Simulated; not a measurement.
# Angle-resolved view of the (100) face of fcc Cu (7-atom slab), part 2 of 3

Aim: the bands that angle-resolved photoemission would see on the (100) face of fcc Cu (7-atom slab), and the vacuum level.

What experiments report for this system:
- Work function, clean Cu(100) surface: 4.65 eV (UPS (He I) secondary electron cut-off, normal emission; single crystal cleaned by Ar+ bombardment and annealing in UHV). “Self-assembly of the chiral donor-acceptor molecule DCzDCN on Cu(100)”, 2023, arxiv:2310.19534.
- Work function, bare Cu(100) surface: 4.73 eV (clean single crystal surface, literature value; cited literature value, quoted in passing; measurement method and temperature not given). Quoted in “Contrasting Mechanisms for Photodissociation of Methyl Halides Adsorbed on Thin Films of C6H6 and C6F6”, 2021, arxiv:2101.10381.

DFT, PBEsol, plane-wave PAW, scalar-relativistic; PAW set soft_1.

So far, work function, upper face (eV): step 2 (relaxation) 4.58.

## Step 3: Layer-resolved bands, DOS and potential (continued)

A(k,E), top over k along the path and E. Zero: Fermi level.

Ten even steps from '0' (0.03 eV⁻¹) to '9' (4.95 eV⁻¹), each cell a mean:
```
100000000000000000000000001011
010000000000000000000000010100
100000000000000000000000111111
000000000000000000000000111100
000000000001110000000002211000
000000000000000000002133210000
000000000000000000001431000000
110111111101110010012210000011
554332223334544433343222223455
999986567788788777766666678999
444579987788888875544455676444
222223468766556789887776433222
112344444444444445677776542211
333445653221111222222234444433
555554343222122233221112345555
443321111222222221122223443444
111111000012221000112332100111
000001000000000000011000000000
000000000000000000000000000000
000000000000000000000000000000
000000000000000000000000000000
000000000000000000000000000000
```
Columns: k along the path (Å⁻¹) from 0 to 4.20; rows upwards: E (eV) from -7.7 to 2.76.

A(k,E), middle over k along the path and E. Zero: Fermi level.

Ten even steps from '_' (0.0 eV⁻¹) to '@' (7.6 eV⁻¹), each cell a mean:
```
____..______________________________________________..______
__..________________________________________________________
..________________________________________________..____....
________________________________________________........____
______________________________________________........______
________________________________________..__..::::..________
________________________________________..--==::____________
______..______________..__..____..____..::::..______________
++==::::::::::::::::::::::::::::..::::--::......::::::--==++
%%%%@@%%**========++**######**++++****++++++++++++++**%%%%%%
====++++##@@%%####%%%%%%%%%%%%%%##++++++======----==++++====
::::::------==**######******##########**++++****++==--::::::
::::::--======++++++++++++++++++##%%@@@@@@@@%%##**++--::::::
::----====**##**==--::::::::::::----------::--====--------::
==++++****++------::::::..::::::::::::....__....::==**++++==
++++==--::......::::::::....::::::..........::--++++====++++
::::......__________............__......--==--::..__......::
__________..__________________________....__________________
______________________________________..____________________
____________..______________________..______________________
____________________________________________________________
____________________________________________________________
```
Columns: k along the path (Å⁻¹) from 0 to 4.20; rows upwards: E (eV) from -7.7 to 2.76.

Peaks of A(k,E) at the labelled points: for each region the eleven nearest the zero at most, each over 6 % of that point's highest, and the highest may be left out; weight and spread sum the levels within three half widths or 0.3 eV, so near peaks share levels. Peaks of the spectral function, the first 40 of 78 rows:

```
point  weight on  E (eV)  A (1/eV)  weight near the peak  rms spread of levels (eV)
    M      total   -4.84     7.291                     6                      0.199
    M      total    -4.4     11.47                     8                      0.217
    M      total   -3.94     9.954                     7                        0.2
    M      total    -3.4     5.733                     2                          0
    M      total   -2.76     5.603                     2                          0
    M      total   -2.04     11.92                     8                       0.18
    M      total   -1.58     20.75                    14                      0.198
    M      total    1.72     4.431                     2                          0
    M      total    2.76     4.387                     2                          0
    M        top   -4.82     1.966                 1.566                      0.212
    M        top   -4.36     2.973                 3.246                       0.31
    M        top   -3.94     3.232                 2.238                      0.191
    M        top   -3.42     1.464                 0.479                          0
    M        top   -2.76     1.569                  0.56                          0
    M        top   -2.04     3.523                 2.461                      0.179
    M        top    -1.6     6.049                 3.192                      0.104
    M        top   -1.16     2.851                  2.86                      0.205
    M        top    1.72     0.962                 0.425                          0
    M        top    2.76     1.546                 0.712                          0
    M     middle   -4.88     3.395                 3.128                      0.202
    M     middle   -4.44     5.651                 4.103                      0.216
    M     middle   -3.94     3.458                 2.485                      0.213
    M     middle    -3.4     2.768                 1.028                          0
    M     middle   -2.76     2.406                 0.856                          0
    M     middle   -2.08     4.872                 2.936                      0.167
    M     middle   -1.52     9.417                 5.583                      0.128
    M     middle    1.72     2.406                 1.104                          0
    M     middle    2.76     1.205                 0.534                          0
    Γ      total   -5.28     3.197                     3                      0.167
    Γ      total   -4.94     5.241                     3                      0.167
    Γ      total   -4.44      4.83                     3                      0.201
    Γ      total   -4.02     3.742                     3                      0.296
    Γ      total   -3.64     4.137                     3                      0.287
    Γ      total      -3     13.73                     9                      0.212
    Γ      total    -2.2     18.27                    15                      0.247
    Γ      total   -1.86     13.68                    18                      0.301
    Γ      total   -1.52      15.1                    10                      0.162
    Γ      total    0.62     2.398                     1                          0
    Γ      total    1.52       2.3                     1                          0
    Γ        top    -6.4     0.583                 0.242                          0
```

The DOS has structure finer than the step of the table below, so its rows give means over 0.5 eV, whole bins alone (the curve runs from -11.2 to 5.92 eV). Peaks (eV: height): total -2.98: 24.8, -1.68: 31.6; Cu 3d -2.98: 23.9, -1.68: 31.0; Cu 4s -6.17: 1.35, -4.97: 1.57, -0.38: 1.19, 1.02: 1.24; Cu 4p* 2.42: 1.31, 3.12: 1.38, 5.03: 2.20, 5.62: 2.29.

* holds the states left over by the projection beside any projected weight of its own. Table of DOS by E, zero at the Fermi level; means over each step; values in states/eV/cell:

```
E (eV)   total    Cu 3d   Cu 4s   Cu 4p*
 -10.0       0        0  3.1e-5        0
  -9.5  0.0723   7.5e-5  0.0720   2.6e-4
  -9.0   0.326  0.00126   0.323  0.00208
  -8.5   0.530  0.00607   0.519  0.00547
  -8.0   0.570   0.0141   0.549  0.00764
  -7.5   0.868   0.0415   0.812   0.0147
  -7.0   0.894   0.0761   0.801   0.0177
  -6.5    1.18    0.173   0.985   0.0265
  -6.0    1.57    0.372    1.16   0.0394
  -5.5    2.49     1.08    1.35   0.0598
  -5.0    5.50     3.95    1.46   0.0890
  -4.5    11.0     9.67    1.15    0.146
  -4.0    13.5     12.9   0.399    0.212
  -3.5    16.4     15.7   0.364    0.287
  -3.0    22.6     21.7   0.542    0.344
  -2.5    22.1     21.5   0.416    0.224
  -2.0    26.9     26.2   0.475    0.147
  -1.5    20.9     20.2   0.619   0.0836
  -1.0    3.26     2.16   0.923    0.175
  -0.5    2.33    0.980    1.01    0.339
   0.0    2.27    0.738    1.09    0.447
   0.5    1.92    0.430   0.896    0.591
   1.0    2.19    0.399    1.03    0.763
   1.5    1.95    0.242   0.812    0.899
   2.0    1.78    0.177   0.603    0.998
   2.5    1.72    0.127   0.499     1.09
   3.0    1.62    0.102   0.452     1.06
   3.5    2.07    0.124   0.909     1.03
   4.0    2.07    0.102   0.889     1.08
   4.5    2.11   0.0853   0.739     1.28
   5.0    2.82   0.0909   0.880     1.85
   5.5    2.56   0.0613   0.516     1.98
```

Sums over each group's atoms; a table of it gives point samples, which can step over narrow peaks. Table of DOS of the group by E, zero at the Fermi level; 7 of 10 lines; values in states/eV:

```
E (eV)  other layers: Cu 3d  layer 1: Cu 3d  layer 2: Cu 3d  middle: Cu 3d  layer 3: Cu 3d  other layers: Cu 4s  layer 1: Cu 4s
 -10.0                    0               0               0              0               0                    0               0
  -9.5               2.1e-5          6.7e-6          1.2e-5              0               0               0.0176         0.00142
  -9.0               5.0e-4          1.9e-4          2.1e-4         9.1e-5          9.3e-5                0.118          0.0111
  -8.5              0.00203          6.6e-4          7.6e-4         7.4e-4          6.0e-4                0.188          0.0262
  -8.0              0.00511         0.00180         0.00151        0.00233         0.00180                0.215          0.0284
  -7.5               0.0163         0.00441         0.00620        0.00743         0.00572                0.322          0.0660
  -7.0               0.0301         0.00799          0.0101         0.0113          0.0120                0.323          0.0698
  -6.5               0.0679          0.0148          0.0225         0.0228          0.0306                0.386          0.0756
  -6.0                0.157          0.0321          0.0518         0.0467          0.0734                0.504           0.138
  -5.5                0.452          0.0784           0.176          0.156           0.198                0.619           0.149
  -5.0                 1.66           0.229           0.769          0.662           0.663                0.644           0.193
  -4.5                 4.01           0.639            1.94           1.11            1.43                0.492           0.275
  -4.0                 5.31            1.08            2.46           2.08            1.77                0.155          0.0880
  -3.5                 6.64            1.73            2.22           2.58            2.69                0.150          0.0654
  -3.0                 9.60            2.38            3.49           3.40            3.73                0.231          0.0724
  -2.5                 8.99            4.20            2.21           3.25            2.58                0.175          0.0906
  -2.0                 11.2            4.96            2.95           3.45            3.33                0.207           0.122
  -1.5                 9.94            4.29            2.93           2.47            2.72                0.267           0.138
  -1.0                0.868           0.349           0.272          0.259           0.247                0.419           0.177
  -0.5                0.395           0.126           0.136          0.153           0.134                0.430           0.188
   0.0                0.312          0.0895           0.113          0.105           0.110                0.480           0.176
   0.5                0.163          0.0536          0.0515         0.0698          0.0584                0.397           0.128
   1.0                0.181          0.0481          0.0677         0.0668          0.0656                0.490           0.165
   1.5                0.106          0.0321          0.0373         0.0298          0.0369                0.354           0.108
   2.0               0.0761          0.0217          0.0294         0.0266          0.0249                0.271          0.0977
   2.5               0.0566          0.0154          0.0175         0.0238          0.0237                0.234          0.0708
   3.0               0.0423          0.0111          0.0160         0.0159          0.0151                0.189          0.0786
   3.5               0.0599          0.0253          0.0185         0.0137          0.0160                0.448           0.276
   4.0               0.0471          0.0209          0.0142         0.0105          0.0121                0.423           0.209
   4.5               0.0386          0.0138          0.0108         0.0125          0.0140                0.339           0.141
   5.0               0.0372         0.00833          0.0118         0.0198          0.0171                0.358           0.106
   5.5               0.0208         0.00389         0.00569         0.0137          0.0112                0.159          0.0272
```

This run's widths, added to any smearing of the DOS itself: Gaussian 0.35 eV, Lorentzian 0.2 eV plus 0.05 an eV of depth. The intensity by binding energy, zero at the Fermi level; values in % of the maximum within 13 eV:

```
binding energy (eV)  21.2 eV  60 eV  100 eV  1486.7 eV  5950 eV
               -1.0     1.29   1.22    1.24       1.35     2.13
               -0.5     1.95   1.83    1.85       2.08     3.99
                0.0     4.69   4.15    4.18       5.54     19.9
                0.5     9.18   8.29    8.34       10.6     35.1
                1.0     20.9   20.6    20.5       22.0     42.4
                1.5     75.9   76.6    76.4       76.1     82.3
                2.0     98.5   98.3    98.3       98.6     98.1
                2.5     86.4   84.5    85.0       86.9     87.2
                3.0     78.3   70.1    72.4       80.9     84.1
                3.5     60.8   52.7    54.9       63.4     67.3
                4.0     48.4   41.2    43.3       50.9     59.6
                4.5     35.4   29.5    31.1       38.5     61.7
                5.0     18.5   14.9    15.8       21.4     53.2
                5.5     8.60   6.87    7.20       11.0     42.8
                6.0     4.54   3.60    3.73       6.51     35.1
                6.5     2.84   2.23    2.28       4.50     29.5
                7.0     1.94   1.50    1.52       3.35     25.0
                7.5     1.43   1.09    1.09       2.68     21.9
                8.0     1.06  0.806   0.806       2.04     17.2
                8.5    0.828  0.625   0.625       1.62     13.9
                9.0    0.629  0.486   0.490       1.16     9.37
                9.5    0.469  0.383   0.389      0.731     4.70
               10.0    0.368  0.314   0.322      0.489     2.24
               10.5    0.308  0.268   0.274      0.381     1.41
               11.0    0.265  0.232   0.238      0.317     1.03
```

Maxima picked by a test of local sharpness, so broad peaks and shoulders can be missing; peaks within 0.45 eV of a curve's cut are left out. Valence peaks, by row:

```
photon energy (eV)  binding energy (eV)  height (% of the maximum within 13 eV)  main shell  its share (%)
              21.2                 1.85                                     100       Cu 3d          99.56
                60                 1.85                                     100       Cu 3d          99.84
               100                 1.85                                     100       Cu 3d          99.89
              1487                 1.85                                     100       Cu 3d          98.73
              5950                 4.35                                   63.01       Cu 3d          57.15
              5950                 1.85                                     100       Cu 3d          83.99
```

Run time: 15 s on 4 threads of Intel Xeon Platinum 8488C (Sapphire Rapids), shared host (SCF, states at listed k-points and DOS, PBEsol, Cu, 7 atoms, k-mesh 14×14×1, cutoff 420 eV).

(Continued in part 3 of 3.)

[Logs are printed without paths, hosts, clocks, repeated set-up lines and the standing remarks that a program may print on its own settings, such as how far it seeks lower states.]

[Hosts, paths, dates, database ids (printed as entryN), source tags and the programs' standing remarks are cut or masked in the printed files.]

[Maps of the electrostatic potential energy from the program leave out the sawtooth potential of an applied field or a dipole correction, so their vacuum need not be flat; work functions include it.]
